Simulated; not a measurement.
# EuS: which magnetic order is lowest

Does EuS prefer parallel or opposed moments?

Calculated with an electronic-structure code; LDA with U = 6 eV on Eu f; plane-wave spin-polarised DFT, collinear, default PAW files, self-consistent single point.

The database entry behind the starting cell differs from later determinations by our own check (0.1 to 0.3 % short, probably kX units), so it need not match the best structure at ambient conditions.

## Step 1: The structure

Symmetry: Fm-3m, No. 225, cubic system. Conventional cell: a = 5.957 Å, b = 5.957 Å, c = 5.957 Å, α = 90.00°, β = 90.00°, γ = 90.00°. Nearest to Eu lie 6 S at 2.98 Å. S has 6 Eu at 2.98 Å nearest. Farther neighbours and most contacts between anions are not listed.

## Step 2: Order 1, typed as ferro +

The first start has every moment pointing the same way.

input.yaml reads:

```yaml
crystal:
  lattice:
    - [0.0, 2.9785, 2.9785]
    - [2.9785, 0.0, 2.9785]
    - [2.9785, 2.9785, 0.0]
  atoms:
    - { symbol: Eu, position: [0.0, 0.0, 0.0], spin: 7.0 }
    - { symbol: S, position: [0.5, 0.5, 0.5] }
magnetization:
  spin_polarized: true
kpoints:
  mp_grid: { grid: [8, 8, 8] }
hamiltonian:
  xc: lda
  hubbard:
    sites: [{ species: Eu, l: f, u_eff: 6.0 }]
    projectors: ortho-atomic
scf:
  occupations: { method: fermi_dirac, width: 0.05 }
  lower_state_search: "off"
checkpoint:
  write: ground.run
  compress: false
  write_wavefunctions: false
  write_every: 100000
```

The run is started by

```bash
dft run input.yaml --threads 4 --pin off --max-ram 8192MiB --backend cpu --events-out ev --progress --plain --runs-dir out
```

Numbers of over 12 decimals in the logs are rounded to 6 here.

Output:

```text
Engine: dft, aarch64-unknown-linux-gnu
Pseudopotentials: kind: paw
Pseudopotential: Eu, paw, valence charge 17, recommended cutoff 420 eV (normal), Eu.paw
Pseudopotential: S, paw, valence charge 6, recommended cutoff 420 eV (normal), S.paw
Functional definition: SPW92
  exchange = slater_x
  correlation = pw_c
Crystal: 2 atoms, lattice volume = 52.847 Å³
Basis set: ecut = 420 eV, 1037 PW (Γ)
Bands: 19, of which v1, the nominal top of the filled ones, is band 12 counted from 1 (11 counted from 0)
Symmetry: 48 space group operations
Space group: Fm-3m (ITA 225), of the structure as read, at distance tolerance 3.8e-5 Å
Magnetic group: BNS 225.116 (UNI 1618), of the structure as read, at distance tolerance 3.8e-5 Å
k-points: 29 of 512
Non-local potential: Eu, projectors of the file, l = 0: 3, l = 1: 2, l = 2: 2, l = 3: 3
Non-local potential: S, projectors of the file, l = 0: 2, l = 1: 2, l = 2: 2
PAW form: soft (Blöchl's): semilocal exchange-correlation on the pseudo side does not see the compensation charge
PAW frozen core: Eu, regenerated for the run's functional, and the local potential with it (the file was generated under x = pbe(κ = 0.804, μ = 0.219515), c = pbe(β = 0.066725))
PAW frozen core: S, regenerated for the run's functional, and the local potential with it (the file was generated under x = pbe(κ = 0.804, μ = 0.219515), c = pbe(β = 0.066725))
PAW one-centre angular grid: Eu, 590 points (default); XC on 64 Gauss nodes
PAW one-centre angular grid: S, 110 points (default); XC on 64 Gauss nodes
Initial density: superposition of atomic densities (chi_scale 0.1, normalization cell)
Starting moments: Σ|m| = 7 μB on 1 of 2 sites
Initial wavefunctions: pseudopotential atomic-orbital guess
Functional: x = slater, c = lda
SCF iter   1: F=—  HF=-9437.846223 eV  |F-HF|=—  |Δ(HF+E_count)|=         —  Δρ=2.87e-1 (↑2.87e-1 ↓2.13e-1)  dr2=3.10e0  dr2_m=3.01e1  M=7.000 μB ∫|m|=7.236 μB  β_m=1.00  ethr=3.10e-3  ⟨swp⟩=5.8  Hψ=5372  notcnv=0
preconditioner: auto → none  [insulator: Δε(μ)=1.507 eV  Ē_g=13.089 eV  σ=0.050 eV  W_gap=1.00  n_scr=14 (ndim 8)  ℏωp=23.4 eV  f_vac=0.000  D(μ)=0.00/eV (n_scr^D=0)  ε∞_Penn≈4.2]
SCF iter   2: F=—  HF=-9430.349173 eV  |F-HF|=—  |Δ(HF+E_count)|=    7.50e0  Δρ=3.67e-2 (↑3.67e-2 ↓2.12e-2)  dr2=2.78e-1  dr2_m=3.56e-1  M=7.000 μB ∫|m|=7.169 μB  β_m=1.00  ethr=3.10e-3  ⟨swp⟩=3.4  Hψ=3177  notcnv=0  defer=102
SCF iter   3: F=—  HF=-9433.617381 eV  |F-HF|=—  |Δ(HF+E_count)|=    3.27e0  Δρ=1.07e-2 (↑1.07e-2 ↓5.14e-3)  dr2=5.92e-2  dr2_m=1.08e-2  M=7.000 μB ∫|m|=7.152 μB  β_m=1.00  ethr=1.21e-3  ⟨swp⟩=3.5  Hψ=2516  notcnv=0  defer=101
SCF iter   4: F=—  HF=-9436.716730 eV  |F-HF|=—  |Δ(HF+E_count)|=    3.10e0  Δρ=5.04e-3 (↑4.86e-3 ↓5.04e-3)  dr2=1.38e-2  dr2_m=5.95e-3  M=7.000 μB ∫|m|=7.139 μB  β_m=0.30  ethr=2.57e-4  ⟨swp⟩=3.4  Hψ=2418  notcnv=0  defer=101
Mixer restart at iter 4: flushing history
spin-set hold released at iteration 4 (site moments contracting): the magnetisation degrees of freedom join the quasi-Newton model from the next iteration; the mixer history was flushed
SCF iter   5: F=—  HF=-9438.215215 eV  |F-HF|=—  |Δ(HF+E_count)|=    1.50e0  Δρ=6.05e-3 (↑3.95e-3 ↓6.05e-3)  dr2=1.20e-2  dr2_m=7.55e-3  M=7.000 μB ∫|m|=7.132 μB  β_m=0.64  ethr=6.00e-5  ⟨swp⟩=2.8  Hψ=2202  notcnv=0  defer=103
SCF iter   6: F=—  HF=-9439.264925 eV  |F-HF|=—  |Δ(HF+E_count)|=    1.05e0  Δρ=8.12e-3 (↑8.12e-3 ↓4.42e-4)  dr2=2.86e-2  dr2_m=7.88e-3  M=7.000 μB ∫|m|=7.118 μB  β_m=0.54  ethr=5.22e-5  ⟨swp⟩=4.9  Hψ=3024  notcnv=0  defer=99
SCF iter   7: F=—  HF=-9439.254278 eV  |F-HF|=—  |Δ(HF+E_count)|=   1.06e-2  Δρ=1.29e-3 (↑9.48e-4 ↓1.29e-3)  dr2=5.11e-4  dr2_m=5.42e-4  M=7.000 μB ∫|m|=7.123 μB  β_m=0.57  ethr=5.22e-5  ⟨swp⟩=3.1  Hψ=2591  notcnv=0  defer=98
SCF iter   8: F=—  HF=-9439.255355 eV  |F-HF|=—  |Δ(HF+E_count)|=   1.08e-3  Δρ=6.43e-4 (↑6.43e-4 ↓5.11e-4)  dr2=1.39e-4  dr2_m=1.45e-4  M=7.000 μB ∫|m|=7.122 μB  β_m=0.59  ethr=2.22e-6  ⟨swp⟩=2.6  Hψ=1997  notcnv=0  defer=95
SCF iter   9: F=—  HF=-9439.255409 eV  |F-HF|=—  |Δ(HF+E_count)|=   5.46e-5  Δρ=2.18e-4 (↑1.80e-4 ↓2.18e-4)  dr2=2.87e-5  dr2_m=1.60e-5  M=7.000 μB ∫|m|=7.122 μB  β_m=0.55  ethr=6.02e-7  ⟨swp⟩=2.1  Hψ=1566  notcnv=0  defer=95
SCF iter  10: F=—  HF=-9439.255407 eV  |F-HF|=—  |Δ(HF+E_count)|=   2.29e-6  Δρ=5.46e-5 (↑3.50e-5 ↓5.46e-5)  dr2=1.29e-7  dr2_m=9.62e-7  M=7.000 μB ∫|m|=7.122 μB  β_m=0.74  ethr=1.25e-7  ⟨swp⟩=2.3  Hψ=1580  notcnv=0  defer=95
SCF iter  11: F=-9439.255408 eV  HF=-9439.255408 eV  |F-HF|=1.86e-9  |Δ(HF+E_count)|=   4.50e-7  Δρ=2.49e-6 (↑1.86e-6 ↓2.49e-6)  dr2=4.82e-9  dr2_m=4.81e-10  M=7.000 μB ∫|m|=7.122 μB  ethr=4.35e-10  ⟨swp⟩=8.0  Hψ=5281  notcnv=0
SCF 1 converged in 11 iterations: F = -9439.255408 eV  dr2 = 4.82e-9
  greatest PAW one-centre occupation: 1.000 electrons in one spin orbital (limit 2), on the Eu atom at site 0 (counted from 0), in its partial waves of l = 0
SCF converged after 11 iterations
Magnetization: 7.0000 μB (15.0000 up, 8.0000 down)
Absolute magnetization: 7.1220 μB (∫|ρ↑−ρ↓|, with the PAW one-centre terms)
Spin contamination: 0.0082 ħ² per cell (⟨S²⟩ above its minimum at these occupations)
Per-site moments (μB) at R_I (Å): [(6.866765, 1.22863125), (-0.057012, 1.22863125)]
Free energy (F): -9439.255408 eV
Harris-Foulkes:  -9439.255408 eV  (|F-HF|=1.86e-9)
Internal energy: -9439.255378 eV  (E = F + TS)
E sigma→0 (E₀):  -9439.255393 eV
Entropy (-TS):   -0.000029 eV (-0.015 meV/atom)
Fermi energy:    9.013716 eV
--- Per-component energies (eV) ---
  E_band       = -23.442920
  E_kinetic    = 457.296321
  E_local      = -2175.045019  (includes V_loc(G=0)·N_el)
  E_nonlocal   = 517.457586
  E_hartree    = 862.814166
  E_xc         = -271.473207
  E_vxc        = -289.664807  (∫ρ·V_xc dr)
  E_hubbard    = 0.180193  (on-site DFT+U / exact-exchange correction)
  E_vhub       = -20.528710  (the Hubbard potential's part of the band-sum identity)
  E_paw        = -6762.128824  (= ΣΔE_a)
  E_vpaw       = -238.583485  (= ΣTr[D̂ρ^β])
  E_aug_tail   = 0.000001  (compensation charges beyond the density's cutoff)
  E_ewald      = -2069.644683
  E_core_change = 1.288086  (= ΣΔE_core)
  E_smearing   = -0.000029  (= −TS)
  E_closure    = 0.000000  (closes the sum)
  Σ components = -9439.255408   (vs F -9439.255408, Δ=0.00e0)
Occupation matrices written to <dir>
```

Wall time 1.7 s (4 threads of Arm Neoverse V1, shared host); peak memory 0.34 GiB; 4.9 s of CPU time.

The column dr2 measures how far the density is from self-consistency, as an energy; F and HF (Harris–Foulkes) agree once it is small.

Site moment by atom:

```csv
atom,site moment (μB)
Eu1,6.87
S2,-0.06
```

The run ends ferromagnetic, with moments up to 6.87 μB.

## Step 3: Run 2 (antiferro q=(0,1/2,1/2) +−)

Wavevectors q are in fractions of the reciprocal vectors of the first cell as typed.

Opposed moments come next; the k mesh has the same density, so that energies compare.

The cell is doubled to 4 atoms to hold this order.

input.yaml, the sections that differ from step 2:

```yaml
crystal:
  lattice:
    - [0.0, 2.9785, 2.9785]
    - [5.957, 0.0, 5.957]
    - [5.957, 2.9785, 2.9785]
  atoms:
    - { symbol: Eu, position: [0.0, 0.0, 0.0], spin: 7.0 }
    - { symbol: Eu, position: [0.0, 0.5, 0.0], spin: -7.0 }
    - { symbol: S, position: [0.5, 0.0, 0.5] }
    - { symbol: S, position: [0.5, 0.5, 0.5] }
kpoints:
  mp_grid: { grid: [8, 4, 8] }
# magnetization, hamiltonian, scf, checkpoint: as in step 2
```

Output:

```text
basis.fft_grid_basis auto: the FFT boxes are laid along the combinations [[1, 0, 0], [0, 1, -1], [-1, 0, 1]] of the cell's own vectors, 4.212, 4.212 and 5.957 Å long. The dense box has 30×30×40 points. Along the cell's own vectors, as sized, it would have 30×60×50, 2.50 times as many. basis.fft_grid_basis: typed keeps the cell's own vectors: state it where this run's energies or levels are differenced outside the engine with another run's, or held beside a run that keeps those vectors.
[...]
Crystal: 4 atoms, lattice volume = 105.695 Å³
Basis set: ecut = 420 eV, 2071 PW (Γ), FFT grids on a1, a2−a3, −a1+a3
Bands: 36, of which v1, the nominal top of the filled ones, is band 23 counted from 1 (22 counted from 0)
Symmetry: 16 space group operations
[...]
k-points: 39 of 256
[...]
Starting moments: Σ|m| = 14 μB on 2 of 4 sites
Starting magnetic order: antiferromagnet; a translation exchanges its spin sublattices: spin-degenerate at every k-point
[...]
SCF iter   1: F=—  HF=-18875.906431 eV  |F-HF|=—  |Δ(HF+E_count)|=         —  Δρ=2.53e-1 (↑2.53e-1 ↓2.53e-1)  dr2=6.24e0  dr2_m=6.02e1  M=0.000 μB ∫|m|=14.304 μB  β_m=1.00  ethr=3.10e-3  ⟨swp⟩=5.9  Hψ=5760  notcnv=0  defer=14
[...]
spin=Collinear: Resta preconditioning applied to the charge; magnetization (m = ρ↑ − ρ↓) channel mixes plain (no charge-response kernel on spin).
SCF iter   2: F=—  HF=-18861.453756 eV  |F-HF|=—  |Δ(HF+E_count)|=    1.45e1  Δρ=3.74e-2 (↑3.74e-2 ↓3.74e-2)  dr2=1.55e0  dr2_m=1.00e0  M=0.000 μB ∫|m|=14.173 μB  β_m=1.00  ethr=3.10e-3  ⟨swp⟩=3.2  Hψ=4004  notcnv=0  defer=246
[...]
SCF iter  12: F=-18878.496815 eV  HF=-18878.496815 eV  |F-HF|=1.94e-9  |Δ(HF+E_count)|=   2.04e-8  Δρ=1.19e-6 (↑1.19e-6 ↓1.19e-6)  dr2=2.56e-9  dr2_m=5.22e-10  M=0.000 μB ∫|m|=14.078 μB  ethr=2.17e-10  ⟨swp⟩=16.3  Hψ=8229  notcnv=0
SCF 1 converged in 12 iterations: F = -18878.496815 eV  dr2 = 2.56e-9
[...]
SCF converged after 12 iterations
Magnetization: 0.0000 μB (23.0000 up, 23.0000 down)
Absolute magnetization: 14.0774 μB (∫|ρ↑−ρ↓|, with the PAW one-centre terms)
[...]
Per-site moments (μB) at R_I (Å): [(6.860328, 1.228631), (-6.860328, 1.22863125), (0.020181, 1.22863125), (-0.020181, 1.228631)]
Free energy (F): -18878.496815 eV
[...]
Internal energy: -18878.496812 eV  (E = F + TS)
E sigma→0 (E₀):  -18878.496813 eV
Entropy (-TS):   -0.000003 eV (-0.001 meV/atom)
Fermi energy:    9.009506 eV
[...]
Occupation matrices written to <dir>
```

Wall time 4.3 s (4 threads); peak memory 0.58 GiB.

Site moment by atom:

```csv
atom,site moment (μB)
Eu1,6.86
Eu2,-6.86
S3,0.02
S4,-0.02
```

The run ends antiferromagnetic, with moments up to 6.86 μB, 3.50 meV an atom above the first run in free energy.

## Step 4: Order 3, typed as antiferro q=(0,0,1/2) +−

The density is converged from the given moments; the state reached depends on that start.

This order needs a doubled cell of 4 atoms.

This run holds the same structure in another cell (b 8.424 → 4.212 Å, c 7.296 → 8.424 Å, α 30.0 → 60.0°, β 54.7 → 60.0°).

input.yaml, the sections that differ from step 3:

```yaml
crystal:
  lattice:
    - [0.0, 2.9785, 2.9785]
    - [2.9785, 0.0, 2.9785]
    - [5.957, 5.957, 0.0]
  atoms:
    - { symbol: Eu, position: [0.0, 0.0, 0.0], spin: 7.0 }
    - { symbol: Eu, position: [0.0, 0.0, 0.5], spin: -7.0 }
    - { symbol: S, position: [0.5, 0.5, 0.25] }
    - { symbol: S, position: [0.5, 0.5, 0.75] }
kpoints:
  mp_grid: { grid: [8, 8, 4] }
# magnetization, hamiltonian, scf, checkpoint: as in step 3
```

Output:

```text
[...]
Crystal: 4 atoms, lattice volume = 105.695 Å³
Basis set: ecut = 420 eV, 2093 PW (Γ)
Bands: 36, of which v1, the nominal top of the filled ones, is band 23 counted from 1 (22 counted from 0)
Symmetry: 12 space group operations
[...]
k-points: 35 of 256
[...]
Starting moments: Σ|m| = 14 μB on 2 of 4 sites
[...]
Per-site moments (μB) at R_I (Å): [(6.867054, 1.228631), (-6.867054, 1.22863125), (8.280749721781716e-18, 1.22863125), (-3.0576361300962015e-17, 1.228631)]
Free energy (F): -18878.502529 eV
[...]
Internal energy: -18878.502528 eV  (E = F + TS)
E sigma→0 (E₀):  -18878.502528 eV
Entropy (-TS):   -0.000001 eV (-0.000 meV/atom)
Fermi energy:    8.967283 eV
[...]
Occupation matrices written to <dir>
[key lines of the parts left out:]
SCF converged after 12 iterations
Magnetization: 0.0000 μB (23.0000 up, 23.0000 down)
```

Run time: 4 s. Hardware: 4 threads; peak memory 0.57 GiB; 13 s of CPU time.

Site moment by atom:

```csv
atom,site moment (μB)
Eu1,6.87
Eu2,-6.87
S3,0.00
S4,0.00
```

The run ends antiferromagnetic, with moments up to 6.87 μB, 2.07 meV an atom above the first run in free energy.

## Step 5: Energies of the orders

Lowest of the starts tried; no proof of the ground state. Ranking, by row:

```csv
typed order,final state,order kept,energy over the lowest (meV an atom),energy (meV a magnetic atom),largest moment (μB),net moment (μB a cell),atoms
ferro +,ferromagnetic,yes,0,0,6.867,7,2
"antiferro q=(0,0,1/2) +-",antiferromagnetic,yes,2.072,4.143,6.867,0,4
"antiferro q=(0,1/2,1/2) +-",antiferromagnetic,yes,3.5,7,6.86,0,4
```

## Step 6: Against a Heisenberg model

Couplings from a run on the lowest state (constrained moments), for some of the shells:

```csv
pair,distance (Å),mean J (meV),range within the shell (meV)
Eu–Eu,4.21,0.466,0
Eu–Eu,5.96,-0.113,0
Eu–Eu,7.30,-1.8e-4,0
Eu–Eu,8.42,0.00644,0
Eu–Eu,9.42,9.2e-4,0
Eu–Eu,10.32,4.0e-5,0
```

With E = −Σ J e·e over ordered pairs, summed pair by pair out to 11.14 Å, the orders cost (meV a magnetic atom):

```csv
typed order,self-consistent,from the couplings
ferro +,0.0,0.0
"antiferro q=(0,0,1/2) +-",4.1,4.2
"antiferro q=(0,1/2,1/2) +-",7.0,7.5
```

## Step 7: What came out

| Item | Value |
| --- | --- |
| lowest state found | ferromagnetic (typed ferro +) |
| largest site moment in that state | 6.87 μB |
| net moment a cell in that state | 7 μB |
| next state | antiferromagnetic, 4.14 meV a magnetic atom higher |

What this shows: Of the runs that finished, the ferromagnetic state from the start «ferro +» lies lowest, with moments up to 6.87 μB, 4.1 meV a magnetic atom below the next, an antiferromagnetic state. The moments on Eu change by no more than 1 % between the orders, so they keep their size. The couplings rank the orders as the self-consistent runs do; the largest miss is 0.469 meV, on an order at 7.00 meV.

**Limits.** Only the starts of this study were tried; further patterns, canted and longer-period orders are not in the ranking. The cell is a database entry; whether it is the phase that this substance takes at low temperature was not checked, so the results belong to this structure alone. The program's own search for lower states was off in the run that this rests on. The 4f shell is half filled, so it carries no orbital moment to first order.

[Logs and program files are shortened in this print: banners, set-up blocks, solver, clock and traceback lines can be left out without a mark of their own.]

[Logs are printed without paths, hosts, clocks, repeated set-up lines and the standing remarks that a program may print on its own settings, such as how far it seeks lower states.]

[Hosts, paths, dates, database ids (printed as entryN), source tags and the programs' standing remarks are cut or masked in the printed files.]

[Where a cell is said to come from a database of computed structures, the database is the Materials Project.]
